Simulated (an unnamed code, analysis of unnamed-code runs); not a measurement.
# V_S (site 2) in SrAl2S4 (Cccm), charge 0

Wanted: the geometry of V_S (site 2) at charge 0 in SrAl2S4 (Cccm), and the states that it brings. We take a cell of 56 host atoms with 1 S taken out.

Main program and level: unnamed code; plane-wave PAW DFT, LDA; relaxation and single points of a defect supercell.

**1. Starting point**

The cell holds 55 atoms: 8 Sr, 16 Al and 31 S. Cell: a = 14.481 Å, b = 11.830 Å, c = 11.780 Å, α = 75.7°, β = 52.3°, γ = 52.0°. It derives from SrAl2S4 (space group Cccm). Nearest the centre at fractional (0.417, 0.417, 0.833): Al14 at 2.25 Å, Al12 at 2.25 Å, Sr8 at 3.07 Å, Sr6 at 3.07 Å, S49 at 3.40 Å, S52 at 3.40 Å, S48 at 3.42 Å, S28 at 3.72 Å.

The host's dielectric constants go in as inputs: (5.15, 4.65, 4.64) for the electrons alone, (9.32, 8.46, 7.92) with the ions, from a response run on this crystal (DFPT, PBEsol) at that run's own cell.

The cell's shortest repeat is 11.7 Å.

**2. Relaxing the atoms, LDA**

Random displacements of about 0.08 Å break the site symmetry at the start, so that the relaxation can reach a distorted minimum if there is one. Forces are taken at the zone centre alone.

q0.relax_smeared/input.yaml reads:

```yaml
crystal:
  lattice:
    - [0.0, 10.21102076, 10.2684208]
    - [5.87365829, 0.0, 10.2684208]
    - [5.87365829, 10.21102076, 0.0]
  atoms:
    - { symbol: Sr, position: [0.375, 0.875, 0.125] }
    - { symbol: Sr, position: [0.375, 0.875, 0.625] }
    - { symbol: Sr, position: [0.875, 0.375, 0.125] }
    - { symbol: Sr, position: [0.875, 0.375, 0.625] }
    - { symbol: Sr, position: [0.125, 0.625, 0.375] }
    - { symbol: Sr, position: [0.125, 0.625, 0.875] }
    - { symbol: Sr, position: [0.625, 0.125, 0.375] }
    - { symbol: Sr, position: [0.625, 0.125, 0.875] }
    - { symbol: Al, position: [0.11832645, 0.88167355, 0.11964628] }
    - { symbol: Al, position: [0.11832645, 0.88167355, 0.61964628] }
    - { symbol: Al, position: [0.61832645, 0.38167355, 0.11964628] }
    - { symbol: Al, position: [0.61832645, 0.38167355, 0.61964628] }
    - { symbol: Al, position: [0.38167355, 0.61832645, 0.38035372] }
    - { symbol: Al, position: [0.38167355, 0.61832645, 0.88035372] }
    - { symbol: Al, position: [0.88167355, 0.11832645, 0.38035372] }
    - { symbol: Al, position: [0.88167355, 0.11832645, 0.88035372] }
    - { symbol: Al, position: [0.36964628, 0.13035372, 0.36832645] }
    - { symbol: Al, position: [0.36964628, 0.13035372, 0.86832645] }
    - { symbol: Al, position: [0.86964628, 0.63035372, 0.36832645] }
    - { symbol: Al, position: [0.86964628, 0.63035372, 0.86832645] }
    - { symbol: Al, position: [0.13035372, 0.36964628, 0.13167355] }
    - { symbol: Al, position: [0.13035372, 0.36964628, 0.63167355] }
    - { symbol: Al, position: [0.63035372, 0.86964628, 0.13167355] }
    - { symbol: Al, position: [0.63035372, 0.86964628, 0.63167355] }
    - { symbol: S, position: [0.32436293, 0.67563707, 0.09183221] }
    - { symbol: S, position: [0.32436293, 0.67563707, 0.59183221] }
    - { symbol: S, position: [0.82436293, 0.17563707, 0.09183221] }
    - { symbol: S, position: [0.82436293, 0.17563707, 0.59183221] }
    - { symbol: S, position: [0.17563707, 0.82436293, 0.40816779] }
    - { symbol: S, position: [0.17563707, 0.82436293, 0.90816779] }
    - { symbol: S, position: [0.67563707, 0.32436293, 0.40816779] }
    - { symbol: S, position: [0.67563707, 0.32436293, 0.90816779] }
    - { symbol: S, position: [0.34183221, 0.15816779, 0.07436293] }
    - { symbol: S, position: [0.34183221, 0.15816779, 0.57436293] }
    - { symbol: S, position: [0.84183221, 0.65816779, 0.07436293] }
    - { symbol: S, position: [0.84183221, 0.65816779, 0.57436293] }
    - { symbol: S, position: [0.15816779, 0.34183221, 0.42563707] }
    - { symbol: S, position: [0.15816779, 0.34183221, 0.92563707] }
    - { symbol: S, position: [0.65816779, 0.84183221, 0.42563707] }
    - { symbol: S, position: [0.65816779, 0.84183221, 0.92563707] }
    - { symbol: S, position: [0.4166981, 0.9166981, 0.3333019] }
    - { symbol: S, position: [0.4166981, 0.9166981, 0.8333019] }
    - { symbol: S, position: [0.9166981, 0.4166981, 0.3333019] }
    - { symbol: S, position: [0.9166981, 0.4166981, 0.8333019] }
    - { symbol: S, position: [0.0833019, 0.0833019, 0.1666981] }
    - { symbol: S, position: [0.0833019, 0.0833019, 0.6666981] }
    - { symbol: S, position: [0.5833019, 0.5833019, 0.1666981] }
    - { symbol: S, position: [0.5833019, 0.5833019, 0.6666981] }
    - { symbol: S, position: [0.0833019, 0.5833019, 0.1666981] }
    - { symbol: S, position: [0.0833019, 0.5833019, 0.6666981] }
    - { symbol: S, position: [0.5833019, 0.0833019, 0.1666981] }
    - { symbol: S, position: [0.5833019, 0.0833019, 0.6666981] }
    - { symbol: S, position: [0.4166981, 0.4166981, 0.3333019] }
    - { symbol: S, position: [0.4166981, 0.4166981, 0.8333019] }
    - { symbol: S, position: [0.9166981, 0.9166981, 0.3333019] }
    - { symbol: S, position: [0.9166981, 0.9166981, 0.8333019] }
  supercell: [1, 1, 1]
  defects: [{ vacancy: 53 }]
basis:
  ecutwfc: 420
  xc_grid: 2
hamiltonian:
  xc: lda
kpoints:
  mp_grid: { grid: [1, 1, 1] }
scf:
  occupations: { method: fermi_dirac, width: 0.01 }
  max_iter: 80
output:
  forces: true
  charged_corrections: { epsilon: [5.15, 4.65, 4.64], static_epsilon: [9.32, 8.46, 7.92] }
relax:
  f_tol: 0.01
  max_steps: 80
  random_displacement: { amplitude: 0.08, seed: 8 }
checkpoint:
  write: "../q0.relax_smeared.run"
  compress: false
  write_wavefunctions: true
  write_every: 100000
```

On the command line:

```console
dft run input.yaml --threads 4 --pin off --max-ram 7536MiB --backend cpu --events-out ev --progress --plain --runs-dir out
```

Numbers of over 12 decimals in the logs are rounded to 6 here.

What it wrote:

```text
[... repeated set-up lines and file paths are left out, and long positions are rounded to six places ...]
Engine: dft, x86_64-unknown-linux-gnu
Pseudopotentials: kind: paw
Pseudopotential: Sr, paw, valence charge 10, recommended cutoff 420 eV (normal), Sr.paw
Pseudopotential: Al, paw, valence charge 3, recommended cutoff 420 eV (normal), Al.paw
Pseudopotential: S, paw, valence charge 6, recommended cutoff 420 eV (normal), S.paw
Functional definition: SPW92
  exchange = slater_x
  correlation = pw_c
Crystal: 55 atoms, lattice volume = 1231.719 Å³
Basis set: ecut = 420 eV, 24079 PW (Γ), exchange–correlation on 200×160×160 points (8 copies of the dense FFT grid, shifted against one another)
Bands: 212, of which v1, the nominal top of the filled ones, is band 157 counted from 1 (156 counted from 0)
Symmetry: 1 space group operations
k-points: 1
Non-local potential: Sr, projectors of the file, l = 0: 3, l = 1: 2, l = 2: 2
Non-local potential: Al, projectors of the file, l = 0: 2, l = 1: 2, l = 2: 1
Non-local potential: S, projectors of the file, l = 0: 2, l = 1: 2, l = 2: 2
PAW form: soft (Blöchl's): semilocal exchange-correlation on the pseudo side does not see the compensation charge
PAW frozen core: Sr, regenerated for the run's functional, and the local potential with it (the file was generated under x = pbe(κ = 0.804, μ = 0.219515), c = pbe(β = 0.066725))
PAW frozen core: Al, regenerated for the run's functional, and the local potential with it (the file was generated under x = pbe(κ = 0.804, μ = 0.219515), c = pbe(β = 0.066725))
PAW frozen core: S, regenerated for the run's functional, and the local potential with it (the file was generated under x = pbe(κ = 0.804, μ = 0.219515), c = pbe(β = 0.066725))
PAW one-centre angular grid: Sr, 110 points (default); XC on 64 Gauss nodes
PAW one-centre angular grid: Al, 110 points (default); XC on 64 Gauss nodes
PAW one-centre angular grid: S, 110 points (default); XC on 64 Gauss nodes
Initial density: superposition of atomic densities (neutral atoms: chi_scale 0, normalization atom), corrected by the library's trained network
Initial wavefunctions: pseudopotential atomic-orbital guess
Functional: x = slater, c = lda
SCF iter   1: F=—  HF=-62794.526798 eV  |F-HF|=—  |Δ(HF+E_count)|=         —  Δρ=5.23e-3  dr2=3.99e-1  ethr=1.77e-3  ⟨swp⟩=8.0  Hψ=1113  notcnv=0  defer=33
preconditioner: auto → Resta (q_TF=auto, 2.173 Å⁻¹)  ε∞=3.6  [insulator: Δε(μ)=1.992 eV  Ē_g=11.302 eV  σ=0.010 eV  W_gap=1.00  n_scr=192 (ndim 8)  ℏωp=18.3 eV  f_vac=0.034  D(μ)=0.00/eV (n_scr^D=0)  ε∞_Penn≈3.6]
SCF iter   2: F=—  HF=-62794.428914 eV  |F-HF|=—  |Δ(HF+E_count)|=   9.79e-2  Δρ=2.65e-3  dr2=8.43e-2  ethr=1.27e-4  ⟨swp⟩=4.0  Hψ=398  notcnv=0  defer=51
SCF iter   3: F=—  HF=-62794.404185 eV  |F-HF|=—  |Δ(HF+E_count)|=   2.47e-2  Δρ=5.40e-4  dr2=4.56e-3  ethr=2.68e-5  ⟨swp⟩=3.0  Hψ=231  notcnv=0  defer=51
SCF iter   4: F=—  HF=-62794.403298 eV  |F-HF|=—  |Δ(HF+E_count)|=   8.87e-4  Δρ=1.10e-4  dr2=2.72e-4  ethr=1.45e-6  ⟨swp⟩=2.0  Hψ=248  notcnv=0  defer=51
SCF iter   5: F=—  HF=-62794.404480 eV  |F-HF|=—  |Δ(HF+E_count)|=   1.18e-3  Δρ=4.21e-5  dr2=4.68e-5  ethr=8.66e-8  ⟨swp⟩=2.0  Hψ=322  notcnv=0  defer=51
SCF iter   6: F=—  HF=-62794.404483 eV  |F-HF|=—  |Δ(HF+E_count)|=   3.37e-6  Δρ=1.24e-5  dr2=4.16e-6  ethr=1.49e-8  ⟨swp⟩=2.0  Hψ=309  notcnv=0  defer=51
SCF iter   7: F=-62794.404484 eV  HF=-62794.404484 eV  |F-HF|=2.48e-7  |Δ(HF+E_count)|=   1.16e-6  Δρ=4.43e-6  dr2=6.10e-7  ethr=7.96e-10  ⟨swp⟩=4.0  Hψ=679  notcnv=0
SCF 1 converged in 7 iterations: F = -62794.404484 eV  dr2 = 6.10e-7
  greatest PAW one-centre occupation: 0.986 electrons in one spin orbital (limit 2), on the Sr atom at site 5 (counted from 0), in its partial waves of l = 0
relax step   1: F+E_penalty+E_count = -62794.40448390 eV  Δ(F+E_penalty+E_count) = +0.000e0 eV  max|allowed force component| = 1.916e0 eV/Å  Δτ_max = 0.0000 Å  (7 SCF iters, dr2 threshold 2.50e-6 eV, accepted)
[... the SCF cycles and remarks between the steps are left out from here to the last step ...]
relax step   2: F+E_penalty+E_count = -62796.12001642 eV  Δ(F+E_penalty+E_count) = -1.716e0 eV  max|allowed force component| = 1.005e0 eV/Å  Δτ_max = 0.1948 Å  (5 SCF iters, dr2 threshold 1.00e-4 eV, accepted)
relax step   3: F+E_penalty+E_count = -62796.41334163 eV  Δ(F+E_penalty+E_count) = -2.933e-1 eV  max|allowed force component| = 1.643e-1 eV/Å  Δτ_max = 0.1087 Å  (5 SCF iters, dr2 threshold 6.32e-5 eV, accepted)
relax step   4: F+E_penalty+E_count = -62796.45296787 eV  Δ(F+E_penalty+E_count) = -3.963e-2 eV  max|allowed force component| = 6.393e-2 eV/Å  Δτ_max = 0.0655 Å  (6 SCF iters, dr2 threshold 1.69e-6 eV, accepted)
relax step   5: F+E_penalty+E_count = -62796.45646902 eV  Δ(F+E_penalty+E_count) = -3.501e-3 eV  max|allowed force component| = 2.589e-2 eV/Å  Δτ_max = 0.0192 Å  (5 SCF iters, dr2 threshold 2.55e-7 eV, accepted)
relax step   6: F+E_penalty+E_count = -62796.45664511 eV  Δ(F+E_penalty+E_count) = -1.761e-4 eV  max|allowed force component| = 3.660e-3 eV/Å  Δτ_max = 0.0048 Å  (5 SCF iters, dr2 threshold 1.01e-7 eV, accepted)
iter 1 solved again at ethr=4.69e-12 eV; its pass at ethr=3.10e-3 eV (dr2=1.47e-8 eV) is discarded
SCF iter   1: F=—  HF=-62796.456645 eV  |F-HF|=—  |Δ(HF+E_count)|=         —  Δρ=8.16e-7  dr2=1.45e-8  ethr=4.69e-12  ⟨swp⟩=1.0  Hψ=589  notcnv=0  defer=51
SCF iter   2: F=-62796.456645 eV  HF=-62796.456645 eV  |F-HF|=6.26e-10  |Δ(HF+E_count)|=  2.18e-11  Δρ=4.56e-7  dr2=4.38e-9  ethr=4.63e-12  ⟨swp⟩=3.0  Hψ=522  notcnv=0
SCF 7 converged in 2 iterations: F = -62796.456645 eV  dr2 = 4.38e-9
relax step   7: F+E_penalty+E_count = -62796.45664512 eV  Δ(F+E_penalty+E_count) = -3.769e-9 eV  max|allowed force component| = 3.654e-3 eV/Å  Δτ_max = 0.0000 Å  (2 SCF iters, accepted)
NSCF: frozen V_eff on 1 k-points
the band table was solved once a step of the walk had ended and its energy, with any forces and stress, was formed, with the checks that follow a solve (1037 applications of the Hamiltonian). They found nothing against the state; [...]
SCF converged after 2 iterations
Free energy (F): -62796.456645 eV
Harris-Foulkes:  -62796.456645 eV  (|F-HF|=6.26e-10)
Internal energy: -62796.456645 eV  (E = F + TS)
E sigma→0 (E₀):  -62796.456645 eV
Fermi energy:    6.757347 eV
--- Per-component energies (eV) ---
  E_band       = -960.285824
  E_kinetic    = 5710.236359
  E_local      = -10270.286243  (includes V_loc(G=0)·N_el)
  E_nonlocal   = 2731.671784
  E_hartree    = 2986.175169
  E_xc         = -5014.952712
  E_vxc        = -4520.653415  (∫ρ·V_xc dr)
  E_paw        = -45505.024104  (= ΣΔE_a)
  E_vpaw       = -583.605201  (= ΣTr[D̂ρ^β])
  E_aug_tail   = -0.000031  (compensation charges beyond the density's cutoff)
  E_ewald      = -13442.270539
  E_core_change = 7.993671  (= ΣΔE_core)
  E_smearing   = -0.000000  (= −TS)
  E_closure    = -0.000000  (closes the sum)
  Σ components = -62796.456645   (vs F -62796.456645, Δ=0.00e0)
--- Forces (eV/Å), atoms counted from 1 ---
  atom   1  Sr    -0.00026184     0.00002789    -0.00155849
  atom   2  Sr    -0.00049597     0.00123243    -0.00093705
  [... 3 atoms left out ...]
  atom   6  Sr    -0.00076508     0.00248394     0.00032588
  [... 1 atom left out ...]
  atom   8  Sr     0.00145614    -0.00365365    -0.00015298
  [... 3 atoms left out ...]
  atom  12  Al    -0.00193460     0.00232813    -0.00168672
  [... 1 atom left out ...]
  atom  14  Al     0.00205034    -0.00172149    -0.00155018
  [... 3 atoms left out ...]
  atom  18  Al    -0.00030967     0.00019252     0.00145619
  [... 9 atoms left out ...]
  atom  28  S      0.00005072    -0.00164799     0.00050395
  [... 1 atom left out ...]
  atom  30  S      0.00015025     0.00138374     0.00035615
  [... 17 atoms left out ...]
  atom  48  S      0.00012027    -0.00049640     0.00315605
  atom  49  S      0.00025823    -0.00045029    -0.00041155
  [... 2 atoms left out ...]
  atom  52  S     -0.00000469     0.00005984    -0.00067438
  [... 3 atoms left out ...]
  max |Σ_I F_I| component: 4.06e-6 eV/Å
--- Band table (eV) ---
  k-point 0: bands = ["-28.9673", "-28.9669", "-28.8892", "-28.8890", [... 204 left out ...] "10.6696", "10.6761", "10.7009", "10.7234"]
--- Relaxed structure (7 steps of the walk, 7 accepted, 0 SCFs on fresh bases) ---
  F+E_penalty+E_count = -62796.45664512 eV   max|allowed force component| = 3.654e-3 eV/Å
  atoms:
    - { symbol: Sr, position: [0.376038, 0.872712, 0.123323] }
    - { symbol: Sr, position: [0.378013, 0.871234, 0.625534] }
    [... 3 atoms left out ...]
    - { symbol: Sr, position: [0.119190, 0.630771, 0.877986] }
    [... 1 atom left out ...]
    - { symbol: Sr, position: [0.632824, 0.117120, 0.871674] }
    [... 3 atoms left out ...]
    - { symbol: Al, position: [0.601452, 0.391500, 0.637294] }
    [... 1 atom left out ...]
    - { symbol: Al, position: [0.393450, 0.599508, 0.869360] }
    [... 3 atoms left out ...]
    - { symbol: Al, position: [0.371632, 0.130612, 0.867275] }
    [... 9 atoms left out ...]
    - { symbol: S, position: [0.816685, 0.180326, 0.597602] }
    [... 1 atom left out ...]
    - { symbol: S, position: [0.182280, 0.814756, 0.905022] }
    [... 17 atoms left out ...]
    - { symbol: S, position: [0.589396, 0.587414, 0.661409] }
    - { symbol: S, position: [0.086631, 0.582973, 0.163796] }
    [... 2 atoms left out ...]
    - { symbol: S, position: [0.584986, 0.084611, 0.666233] }
    [... 3 atoms left out ...]
```

The job ended after 17 s (4 threads of Intel Xeon 6975P-C (Granite Rapids), shared host; peak memory 1.2 GiB).

Relaxation path:

```
step  energy less that of the first step (eV)  largest force component (eV/Å)
   1                                   0.0000                          1.9158
   2                                  -1.7155                          1.0054
   3                                  -2.0089                          0.1643
   4                                  -2.0485                          0.0639
   5                                  -2.0520                          0.0259
   6                                  -2.0522                          0.0037
   7                                  -2.0522                          0.0037
```

The atoms that moved most (Å, from the sites as typed, ahead of the random displacement, the mean shift of all atoms taken out):

```
atom      dx      dy      dz  length
Al12   0.168   0.000  -0.070   0.182
Al14  -0.168   0.000  -0.070   0.182
 S48   0.000   0.000   0.107   0.107
 S25  -0.077  -0.023  -0.030   0.086
 S31   0.077   0.023  -0.030   0.086
 S28   0.068  -0.028  -0.028   0.079
 S30  -0.068   0.027  -0.028   0.078
 Sr8  -0.059   0.038   0.002   0.070
```

The largest force component ends at 0.0037 eV/Å, within the tolerance of 0.01 eV/Å. The energy fell by 2.05 eV, counted from the randomly displaced start.

The atoms nearest to the centre after the run:

```
atom  distance (Å)
Al14         2.087
Al12         2.094
 Sr6         3.116
 Sr8         3.137
 S49         3.368
 S52         3.380
 S48         3.526
 S30         3.633
 S28         3.650
```

(Part 1 of 2 ends here.)

[Logs are printed without paths, hosts, clocks, repeated set-up lines and the standing remarks that a program may print on its own settings, such as how far it seeks lower states.]

[Hosts, paths, dates, database ids (printed as entryN), source tags and the programs' standing remarks are cut or masked in the printed files.]

[A defect's name tells the site on which it was built; relaxed atoms can leave that site.]

[For some hosts the program warned that the k-mesh of the response run may be too coarse for force constants and the static dielectric constant; such warnings are not shown here.]
